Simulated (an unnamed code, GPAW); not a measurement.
AlP (F-43m):

```
P Al
1.0
     0.00000    2.72550    2.72550
     2.72550    0.00000    2.72550
     2.72550    2.72550    0.00000
P Al
1 1
Direct
  0.75000 0.75000 0.75000
  0.00000 0.00000 0.00000
```

How large are the leading components of χ(2) far below the gap, by density functional theory with LDA and PBE, without spin-orbit coupling?

By program:

```csv
component,"GPAW, LDA, without local fields, mesh 10×10×10 (pm/V)","unnamed code, PBE, with local fields (pm/V)"
xyz,47.8,40.7
```

Sizes are given without sign. The space group F-43m has no centre of inversion. The columns differ in physics, since local fields as a rule lower χ(2), and sums over mesh points converge slowly, so differences of tens of per cent are common.

Wall times in the study that this comes from, which may hold more runs than are used here (AlP, 2 atoms), on shared hosts:

| program | run | level | k-mesh | cutoff | hardware | wall time |
| --- | --- | --- | --- | --- | --- | --- |
| unnamed code | SCF and bands | PBE | 7×7×7 | 420 eV | 4 threads of Intel Xeon Platinum 8375C at 2.90GHz (Ice Lake) | 0.55 s |
| unnamed code | dielectric response | PBE | 7×7×7 | 420 eV | 4 threads of Intel Xeon Platinum 8375C at 2.90GHz (Ice Lake) | 32 s |

Each time is that of one step. Some steps read the files of earlier runs, which need not all be listed here.

[Logs are printed without paths, hosts, clocks, repeated set-up lines and the standing remarks that a program may print on its own settings, such as how far it seeks lower states.]
